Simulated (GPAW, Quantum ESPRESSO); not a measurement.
**B K ELNES/XANES of Be2B (Fm-3m) from DFT**

Do two independent programs agree on the B K edge of Be2B (Fm-3m)? The same cell and functional are run with XSpectra and with GPAW.

Method: core-hole supercells, plane-wave PAW LDA (first program; GPAW 26.7.0 follows as the second), in Quantum ESPRESSO 7.5.

## (1) The structure

The structure is cubic, space group Fm-3m (No. 225). The conventional cell has a = 4.670 Å, b = 4.670 Å, c = 4.670 Å, α = 90.00°, β = 90.00°, γ = 90.00°. B has 8 Be at 2.02 Å nearest. Be has 4 B at 2.02 Å nearest. Farther neighbours are not listed.

## (2) Ground state of the crystal (Quantum ESPRESSO)

A plain self-consistent run shows whether there is a gap, which decides the set-up of the core-hole run.

Input file scf.in:

```
&control
   calculation='scf', prefix='x', pseudo_dir='../pp', outdir='tmp', tprnfor=.true.
/
&system
   ibrav=0, nat=3, ntyp=2, nbnd=8
   ecutwfc=57, ecutrho=350
   occupations='smearing', smearing='mv', degauss=0.015
/
&electrons
   conv_thr=3.0e-08, electron_maxstep=120
   mixing_beta=0.5
/
ATOMIC_SPECIES
B3 1.0 B.lda-n-kjpaw.UPF
Be 1.0 Be.lda-n-kjpaw.UPF
CELL_PARAMETERS angstrom
  0.00000000 2.33500000 2.33500000
  2.33500000 0.00000000 2.33500000
  2.33500000 2.33500000 0.00000000
ATOMIC_POSITIONS crystal
B3   0.00000000 0.00000000 0.00000000
Be   0.75000000 0.75000000 0.75000000
Be   0.25000000 0.25000000 0.25000000
K_POINTS automatic
10 10 10 0 0 0
```

Input file B.lda-n-kjpaw.ld1.in:

```
&input
   title='B', zed=5., rel=1, iswitch=3, dft='PZ',
   config='[He] 2s2 2p1'
/
&inputp
   file_pseudopw='B.lda-n-kjpaw.UPF', author='',
   lpaw=.true.,
   pseudotype=3,
   lloc=-1,
   rcloc=1.2,
   which_augfun='PSQ',
   rmatch_augfun_nc=.true.,
   nlcc=.true.,
   new_core_ps=.true.,
   rcore=0.9,
   tm=.true.,
   lgipaw_reconstruction=.true., use_paw_as_gipaw=.true.
/
4
2S  1  0  2.00  0.00  1.00  1.20  0.0
2S  1  0  0.00  3.00  1.00  1.20  0.0
2P  2  1  1.00  0.00  1.00  1.40  0.0
2P  2  1  0.00  1.50  1.00  1.40  0.0
```

Input file Be.lda-n-kjpaw.ld1.in:

```
&input
   title='Be', zed=4., rel=1, iswitch=3, dft='PZ',
   config='[He] 2s2 2p0'
/
&inputp
   file_pseudopw='Be.lda-n-kjpaw.UPF', author='',
   lpaw=.true.,
   pseudotype=3,
   lloc=-1,
   rcloc=0.9,
   which_augfun='PSQ',
   rmatch_augfun_nc=.true.,
   nlcc=.true.,
   new_core_ps=.true.,
   rcore=1.2,
   tm=.true.,
   lgipaw_reconstruction=.true., use_paw_as_gipaw=.true.
/
4
2S  1  0  2.00  0.00  1.40  1.80  0.0
2S  2  0  0.00  6.50  1.40  1.80  0.0
2P  2  1  0.00  0.00  1.70  1.80  0.0
2P  2  1  0.00  6.30  1.70  1.80  0.0
```

The run is started by

```
$ OMP_NUM_THREADS=1 mpirun --oversubscribe --bind-to none -np 4 pw.x -nk 4 -in scf.in > scf.out
```

What it wrote:

```text
     [... banner and references ...]
using ibrav=0 with symmetry is DISCOURAGED, use correct ibrav instead

     G-vector sticks info
     --------------------

     Using Slab Decomposition

     bravais-lattice index     =            0
     lattice parameter (alat)  =       6.2402  a.u.
     unit-cell volume          =     171.8254 (a.u.)^3
     number of atoms/cell      =            3
     number of atomic types    =            2
     number of electrons       =         7.00
     number of Kohn-Sham states=            8
     kinetic-energy cutoff     =      57.0000  Ry
     charge density cutoff     =     350.0000  Ry
     scf convergence threshold =      3.0E-08
     mixing beta               =       0.5000
     number of iterations used =            8  plain     mixing
     Exchange-correlation= SLA  PZ   NOGX NOGC
                           (   1   1   0   0   0   0   0)

     celldm(1)=   6.240232  celldm(2)=   0.000000  celldm(3)=   0.000000
     celldm(4)=   0.000000  celldm(5)=   0.000000  celldm(6)=   0.000000

     crystal axes: (cart. coord. in units of alat)
               a(1) = (   0.000000   0.707107   0.707107 )
               a(2) = (   0.707107   0.000000   0.707107 )
               a(3) = (   0.707107   0.707107   0.000000 )

     reciprocal axes: (cart. coord. in units 2 pi/alat)
               b(1) = ( -0.707107  0.707107  0.707107 )
               b(2) = (  0.707107 -0.707107  0.707107 )
               b(3) = (  0.707107  0.707107 -0.707107 )

     ../pp/B.lda-n-kjpaw.UPF
     Pseudo is Projector augmented-wave + core cor, Zval =  3.0
     Shape of augmentation charge: PSQ
     Using radial grid of 1059 points,  4 beta functions with:
                l(1) =   0
                l(2) =   0
                l(3) =   1
                l(4) =   1
     Q(r) pseudized with 0 coefficients

     PseudoPot. #2 for Be:     Pseudo is Projector augmented-wave + core cor, Zval =  2.0

     atomic species   valence    mass     pseudopotential
     B3                3.00     1.00000     B ( 1.00)
     Be                2.00     1.00000     Be( 1.00)

     48 Sym. Ops., with inversion, found

   Cartesian axes

     site n.     atom                  positions (alat units)
         1        B3     tau(   1) = (   0.0000000   0.0000000   0.0000000  )
         2        Be     tau(   2) = (   1.0606602   1.0606602   1.0606602  )
         3        Be     tau(   3) = (   0.3535534   0.3535534   0.3535534  )

     number of k points=    47  Marzari-Vanderbilt smearing, width (Ry)=  0.0150
                       cart. coord. in units 2pi/alat
        k(    1) = (   0.0000000   0.0000000   0.0000000), wk =   0.0020000
        k(    2) = (   0.0707107   0.0707107  -0.0707107), wk =   0.0160000
        k(    3) = (   0.1414214   0.1414214  -0.1414214), wk =   0.0160000
        k(    4) = (   0.2121320   0.2121320  -0.2121320), wk =   0.0160000
        k(    5) = (   0.2828427   0.2828427  -0.2828427), wk =   0.0160000
[...]
k(   45) = (  -0.1414214  -0.4242641   0.7071068), wk =   0.0480000
        k(   46) = (  -0.0707107  -0.3535534   0.6363961), wk =   0.0480000
        k(   47) = (  -0.7071068   0.2828427   0.0000000), wk =   0.0240000

     Dense  grid:    18907 G-vectors     FFT dimensions: (  40,  40,  40)

     Smooth grid:     9841 G-vectors     FFT dimensions: (  30,  30,  30)

     Initial potential from superposition of free atoms

     starting charge       6.9995, renormalised to       7.0000
     Starting wfcs are   12 randomized atomic wfcs
     Checking if some PAW data can be deallocated...

     per-process dynamical memory:    18.6 Mb

     Self-consistent Calculation

     iteration #  1     ecut=    57.00 Ry     beta= 0.50
     Davidson diagonalization with overlap
     ethr =  1.00E-02,  avg # of iterations =  3.7

     total energy              =     -23.81789477 Ry
[...]
iteration #  9     ecut=    57.00 Ry     beta= 0.50
     Davidson diagonalization with overlap
     ethr =  6.48E-09,  avg # of iterations =  2.0

     total energy              =     -23.85165629 Ry
     estimated scf accuracy    <       0.00000046 Ry

     iteration # 10     ecut=    57.00 Ry     beta= 0.50
     Davidson diagonalization with overlap
     ethr =  6.48E-09,  avg # of iterations =  1.2

     End of self-consistent calculation

          k = 0.0000 0.0000 0.0000 (  1243 PWs)   bands (ev):

    -4.8063   8.7179   8.7179   8.7179  10.3457  10.3457  10.3457  16.2174

          k = 0.0707 0.0707-0.0707 (  1255 PWs)   bands (ev):

    -4.6553   7.1297   8.2241   8.2241  10.9410  10.9410  11.5990  16.1756

          k = 0.1414 0.1414-0.1414 (  1266 PWs)   bands (ev):

    -4.2037   4.9066   7.5268   7.5268  11.6770  11.6771  12.8809  16.1948

          k = 0.2121 0.2121-0.2121 (  1254 PWs)   bands (ev):

    -3.4595   2.7833   7.0096   7.0096  11.7192  11.7193  13.6882  16.3321

          k = 0.2828 0.2828-0.2828 (  1251 PWs)   bands (ev):

    -2.4611   0.9256   6.7100   6.7100  11.3962  11.3962  14.1287  16.4956

          k =-0.3536-0.3536 0.3536 (  1224 PWs)   bands (ev):

[...]
k = 0.1414-0.0000 0.0000 (  1255 PWs)   bands (ev):

[...]
k = 0.2121 0.0707-0.0707 (  1264 PWs)   bands (ev):

[...]
k =-0.2828-0.4243 0.4243 (  1235 PWs)   bands (ev):

[...]
k =-0.2121-0.3536 0.3536 (  1240 PWs)   bands (ev):

[...]
k =-0.1414-0.2828 0.2828 (  1255 PWs)   bands (ev):

[...]
k =-0.0707-0.2121 0.2121 (  1260 PWs)   bands (ev):

[...]
k = 0.0000-0.1414 0.1414 (  1261 PWs)   bands (ev):

[...]
k = 0.2828-0.0000 0.0000 (  1263 PWs)   bands (ev):

[...]
k = 0.0000-0.2828 0.2828 (  1259 PWs)   bands (ev):

[...]
k = 0.4950 0.0707-0.0707 (  1250 PWs)   bands (ev):

[...]
k = 0.5657-0.0000 0.0000 (  1258 PWs)   bands (ev):

[...]
k = 0.0000-0.5657 0.5657 (  1248 PWs)   bands (ev):

[...]
k =-0.7071 0.0000 0.0000 (  1234 PWs)   bands (ev):

[...]
k = 0.2828 0.1414 0.0000 (  1265 PWs)   bands (ev):

[...]
k = 0.3536 0.2121-0.0707 (  1257 PWs)   bands (ev):

[...]
k = 0.4243 0.1414-0.0000 (  1260 PWs)   bands (ev):

[...]
k = 0.0000-0.2828 0.4243 (  1244 PWs)   bands (ev):

[...]
k =-0.0707-0.4950 0.6364 (  1245 PWs)   bands (ev):

[...]
k = 0.0000-0.4243 0.5657 (  1252 PWs)   bands (ev):

[...]
k =-0.7071 0.1414 0.0000 (  1250 PWs)   bands (ev):

[...]
k =-0.1414-0.4243 0.7071 (  1231 PWs)   bands (ev):

    -1.0745   1.8964   2.8893   3.7327  12.7448  13.4731  14.5233  18.7092

          k =-0.0707-0.3536 0.6364 (  1236 PWs)   bands (ev):

    -0.4891   1.4106   2.7565   3.2721  12.9063  14.1555  15.3814  16.2404

          k =-0.7071 0.2828 0.0000 (  1234 PWs)   bands (ev):

    -0.3218   2.0381   2.3343   2.6934  12.6726  13.5659  16.0160  16.3159

     the Fermi energy is     6.0264 ev

!    total energy              =     -23.85165634 Ry
     total all-electron energy =      -107.650820 Ry
     estimated scf accuracy    <       0.00000002 Ry
     smearing contrib. (-TS)   =       0.00013045 Ry
     internal energy E=F+TS    =     -23.85178679 Ry

     The total energy is F=E-TS. E is the sum of the following terms:
     one-electron contribution =       6.05040951 Ry
     hartree contribution      =       0.59470592 Ry
     xc contribution           =      -6.11843432 Ry
     ewald contribution        =     -12.00076256 Ry
     one-center paw contrib.   =     -12.37770533 Ry

     convergence has been achieved in  10 iterations

     Forces acting on atoms (cartesian axes, Ry/au):

     atom    1 type  1   force =     0.00000000   -0.00000000   -0.00000000
     atom    2 type  2   force =     0.00000000   -0.00000000   -0.00000000
     atom    3 type  2   force =    -0.00000000    0.00000000    0.00000000

     Total force =     0.000000     Total SCF correction =     0.000000

     XML data file, charge density, pseudopotentials, collected wavefunctions

=------------------------------------------------------------------------------=
   JOB DONE.
=------------------------------------------------------------------------------=
```

Elapsed: 3.3 s, on 4 MPI ranks of Arm Neoverse V1, shared host; peak memory 0.06 GiB; 13 s of CPU time.

Absorbing atoms carry a label of their own (element plus a letter or digit), as the spectrum program needs them as separate species.

The mesh shows no gap, so the system is treated as a metal and the core electron is put at the Fermi level (neutral cell).

## (3) Spectrum without a core hole, B atom 1 (Quantum ESPRESSO)

This cheap baseline ignores the attraction of the hole: it shows the absorber's empty states as they are in the ground state.

The absorber has 8 Be at 2.02 Å (cubic, site symmetry m-3m).

Input file xspectra.in:

```
&input_xspectra
   calculation='xanes_dipole', edge='K'
   prefix='x', outdir='tmp', xiabs=1, xe0=6.0264
   xonly_plot=.false., x_save_file='xanes.sav'
   xniter=3000, xcheck_conv=20, xerror=0.005
   xcoordcrys=.false., xepsilon(1)=1, xepsilon(2)=0, xepsilon(3)=0
/
&plot
   xnepoint=413, xemin=-10, xemax=45, terminator=.true., cut_occ_states=.true.
   xgamma=0.4
/
&pseudos
   filecore='../B.wfc'
/
&cut_occ
   cut_desmooth=0.1, cut_stepl=0.05, cut_stepu=0.05, cut_ierror=1e-5
/
11 11 11 0 0 0
```

The run is started by

```
$ OMP_NUM_THREADS=1 mpirun --oversubscribe --bind-to none -np 4 xspectra.x -nk 4 -in xspectra.in > xspectra.out
```

What it wrote:

```text
     [... banner and references ...]
Reading input_file

     calculation: xanes_dipole

     xepsilon  [cartesian coordinates]:   1.000000   0.000000   0.000000

     xonly_plot: FALSE
        => complete calculation: Lanczos + spectrum plot

     filecore (core-wavefunction file): ../B.wfc

     main plot parameters:
        cut_occ_states: TRUE
        gamma_mode:  constant
        -> using xgamma [eV]:  0.40
        xemin [eV]: -10.00
        xemax [eV]:  45.00
        xnepoint:  413
        xe0 [eV]:   6.026400 (energy zero read in input file)

[...]
Results of STEP 1 successfully written in x_save_file
     x_save_file name:
     ->  xanes.sav
     x_save_file version:  2

     ... End STEP 1 ...

     ... Begin STEP 2 ...

     The spectrum is calculated using the following parameters:
        xe0 [eV]:    6.0264
        the occupied states are elimintate from the spectrum
        xemin [eV]: -10.00
        xemax [eV]:  45.00
        xnepoint:  413
        constant broadening parameter [eV]:    0.400
        Core level energy [eV]:  -188.0
         (from electron binding energy of neutral atoms in X-ray data booklet)

     Cross-section successfully written in xanes.dat

     ... End STEP 2 ...

                                END JOB XSpectra
```

Run time: 42 s. Hardware: 4 MPI ranks; peak memory 0.12 GiB.

The B K spectrum, B atom 1, no core hole (energy from the energy zero of the input (xe0, at the border of filled and empty states); intensity scaled to a mean of 1 over the first 20 eV; the points at xe0, where the cut of filled states can leave a spike, are interpolated):

| E (eV) | intensity |
| --- | --- |
| -2.0 | 0.05 |
| -1.5 | 0.07 |
| -1.0 | 0.11 |
| -0.5 | 0.22 |
| 0.0 | 0.58 |
| 0.5 | 0.82 |
| 1.0 | 0.75 |
| 1.5 | 0.61 |
| 2.0 | 0.44 |
| 2.5 | 0.28 |
| 3.0 | 0.16 |
| 3.5 | 0.12 |
| 4.0 | 0.14 |
| 4.5 | 0.20 |
| 5.0 | 0.33 |
| 5.5 | 0.49 |
| 6.0 | 0.55 |
| 6.5 | 0.71 |
| 7.0 | 0.67 |
| 7.5 | 0.56 |
| 8.0 | 0.62 |
| 8.5 | 0.79 |
| 9.0 | 0.83 |
| 9.5 | 0.98 |
| 10.0 | 1.02 |
| 10.5 | 1.18 |
| 11.0 | 1.23 |
| 11.5 | 1.34 |
| 12.0 | 1.38 |
| 12.5 | 1.50 |
| 13.0 | 1.49 |
| 13.5 | 1.96 |
| 14.0 | 2.21 |
| 14.5 | 2.05 |
| 15.0 | 2.27 |
| 15.5 | 2.56 |
| 16.0 | 1.77 |
| 16.5 | 1.19 |
| 17.0 | 1.31 |
| 17.5 | 1.27 |
| 18.0 | 0.81 |
| 18.5 | 0.54 |
| 19.0 | 0.73 |
| 19.5 | 1.22 |
| 20.0 | 1.19 |
| 20.5 | 0.59 |
| 21.0 | 0.40 |
| 21.5 | 0.34 |
| 22.0 | 0.38 |
| 22.5 | 0.46 |
| 23.0 | 0.52 |
| 23.5 | 0.62 |
| 24.0 | 0.82 |
| 24.5 | 0.88 |
| 25.0 | 0.93 |
| 25.5 | 0.89 |
| 26.0 | 0.93 |
| 26.5 | 0.77 |
| 27.0 | 0.66 |
| 27.5 | 0.58 |
| 28.0 | 0.51 |
| 28.5 | 0.47 |
| 29.0 | 0.40 |
| 29.5 | 0.38 |
| 30.0 | 0.36 |
| 30.5 | 0.41 |
| 31.0 | 0.43 |
| 31.5 | 0.49 |
| 32.0 | 0.65 |

Main maxima below 24 eV (height): 0.7 eV (0.84), 10.8 eV (1.28), 12.6 eV (1.51), 13.9 eV (2.24), 15.4 eV (2.62), 17.2 eV (1.37) and 19.8 eV (1.36). A K edge sees empty p states on the absorber.

## (4) Another broadening

The final state's lifetime shortens with energy, so measured features broaden above the edge; the saved Lanczos coefficients are redrawn with a width that grows.

Input file xspectra_plot.in:

```
&input_xspectra
   calculation='xanes_dipole', edge='K'
   prefix='x', outdir='tmp', xiabs=1, xe0=6.0264
   xonly_plot=.true., x_save_file='xanes.sav'
   xniter=3000, xcheck_conv=20, xerror=0.005
   xcoordcrys=.false., xepsilon(1)=1, xepsilon(2)=0, xepsilon(3)=0
/
&plot
   xnepoint=413, xemin=-10, xemax=45, terminator=.true., cut_occ_states=.true.
   gamma_mode='variable', gamma_energy(1)=4, gamma_energy(2)=25, gamma_value(1)=0.3, gamma_value(2)=2.5
/
&pseudos
   filecore='../B.wfc'
/
&cut_occ
   cut_desmooth=0.1, cut_stepl=0.05, cut_stepu=0.05, cut_ierror=1e-5
/
11 11 11 0 0 0
```

The run is started by

```
$ OMP_NUM_THREADS=1 xspectra.x -in xspectra_plot.in > xspectra_plot.out
```

What it wrote:

```text
     [... banner and references ...]
Reading input_file
     -------------------------------------------------------------------------

     calculation: xanes_dipole

     xonly_plot: TRUE
        => only the spectrum plot

     main plot parameters:
        cut_occ_states: TRUE
        gamma_mode:  variable
        -> first, constant up to point ( 4.00, 0.30) [eV]
        -> then, linear up to point (25.00, 2.50) [eV]
        -> finally, constant up to xemax
        xemin [eV]: -10.00
        xemax [eV]:  45.00
        xnepoint:  413
[...]
xemin [eV]: -10.00
        xemax [eV]:  45.00
        xnepoint:  413
        energy-dependent broadening parameter:
         -> first, constant up to point ( 4.00, 0.30) [eV]
         -> then, linear up to point (25.00, 2.50) [eV]
         -> finally, constant up to xemax
        Core level energy [eV]:  -188.0
         (from electron binding energy of neutral atoms in X-ray data booklet)

     Cross-section successfully written in xanes.dat

     -------------------------------------------------------------------------
                                END JOB XSpectra
     -------------------------------------------------------------------------
[key lines of the parts left out:]
Fermi level [eV]:   6.3045
```

The job ended after 11 s (1 MPI rank; peak memory 0.13 GiB).

With a Lorentzian half width 0.3 eV up to 4 eV, rising linearly to 2.5 eV at 25 eV, the maxima are 0.7 eV (0.99), 6.7 eV (0.74) and 14.6 eV (1.86).

## (5) Supercell without a hole, the energy reference (Quantum ESPRESSO)

The photon energy needs a difference of total energies, so the cell and mesh of the coming hole run are first run without a hole.

Input file scf.in:

```
&control
   calculation='scf', prefix='x', pseudo_dir='../pp', outdir='tmp', tprnfor=.true.
/
&system
   ibrav=0, nat=24, ntyp=2, nbnd=34
   ecutwfc=57, ecutrho=350
   occupations='smearing', smearing='mv', degauss=0.015
/
&electrons
   conv_thr=2.4e-07, electron_maxstep=120
   mixing_beta=0.5
/
ATOMIC_SPECIES
B 1.0 B.lda-n-kjpaw.UPF
Be 1.0 Be.lda-n-kjpaw.UPF
CELL_PARAMETERS angstrom
  0.00000000 4.67000000 4.67000000
  4.67000000 0.00000000 4.67000000
  4.67000000 4.67000000 0.00000000
ATOMIC_POSITIONS crystal
B    0.00000000 0.00000000 0.00000000
B    0.00000000 0.00000000 0.50000000
B    0.00000000 0.50000000 0.00000000
B    0.50000000 0.00000000 0.00000000
B    0.00000000 0.50000000 0.50000000
B    0.50000000 0.00000000 0.50000000
B    0.50000000 0.50000000 0.00000000
B    0.50000000 0.50000000 0.50000000
Be   0.37500000 0.37500000 0.37500000
Be   0.37500000 0.37500000 0.87500000
Be   0.37500000 0.87500000 0.37500000
Be   0.87500000 0.37500000 0.37500000
Be   0.37500000 0.87500000 0.87500000
Be   0.87500000 0.37500000 0.87500000
Be   0.87500000 0.87500000 0.37500000
Be   0.87500000 0.87500000 0.87500000
Be   0.12500000 0.12500000 0.12500000
Be   0.12500000 0.12500000 0.62500000
Be   0.12500000 0.62500000 0.12500000
Be   0.62500000 0.12500000 0.12500000
Be   0.12500000 0.62500000 0.62500000
Be   0.62500000 0.12500000 0.62500000
Be   0.62500000 0.62500000 0.12500000
Be   0.62500000 0.62500000 0.62500000
K_POINTS automatic
5 5 5 0 0 0
```

The run is started by

```
$ OMP_NUM_THREADS=1 mpirun --oversubscribe --bind-to none -np 4 pw.x -nk 4 -in scf.in > scf.out
```

What it wrote:

```text
     [... banner and references ...]
[banner, memory and clock lines left out]
Found identity + (  0.0000 -0.0000 -0.5000) symmetry
     This is a supercell, fractional translations are disabled
     using ibrav=0 with symmetry is DISCOURAGED, use correct ibrav instead

     G-vector sticks info

     bravais-lattice index     =            0
     lattice parameter (alat)  =      12.4805  a.u.
     unit-cell volume          =    1374.6028 (a.u.)^3
[...]
atom    3 type  1   force =    -0.00000000    0.00000000    0.00000000
[...]
atom   23 type  2   force =     0.00000169    0.00000169   -0.00000169
     atom   24 type  2   force =    -0.00000169   -0.00000169   -0.00000169

     Total force =     0.000010     Total SCF correction =     0.000019
     SCF correction compared to forces is large: reduce conv_thr to get better values

     XML data file, charge density, pseudopotentials, collected wavefunctions
[key lines of the parts left out:]
!    total energy              =    -190.81325338 Ry
the Fermi energy is     6.0267 ev
convergence has been achieved in  26 iterations
```

Wall time 84 s (4 MPI ranks); peak memory 0.21 GiB.

Reference energy: -11717.312 eV with the cores included.

(Part 1 of 4 ends here.)

[Banner, clock and machine lines of the logs are left out without a mark of their own.]

[Logs are printed without paths, hosts, clocks, repeated set-up lines and the standing remarks that a program may print on its own settings, such as how far it seeks lower states.]

[Hosts, paths, dates, database ids (printed as entryN), source tags and the programs' standing remarks are cut or masked in the printed files.]

[Lists of maxima count a maximum above −3 eV only where it reaches 4 % of the highest in the window and stands out from its surroundings by 2 % of it (1.5 % where it reaches 55 %); shoulders and weaker maxima are passed over, and of the rest the first, up to two pre-edge ones and the few strongest are named.]
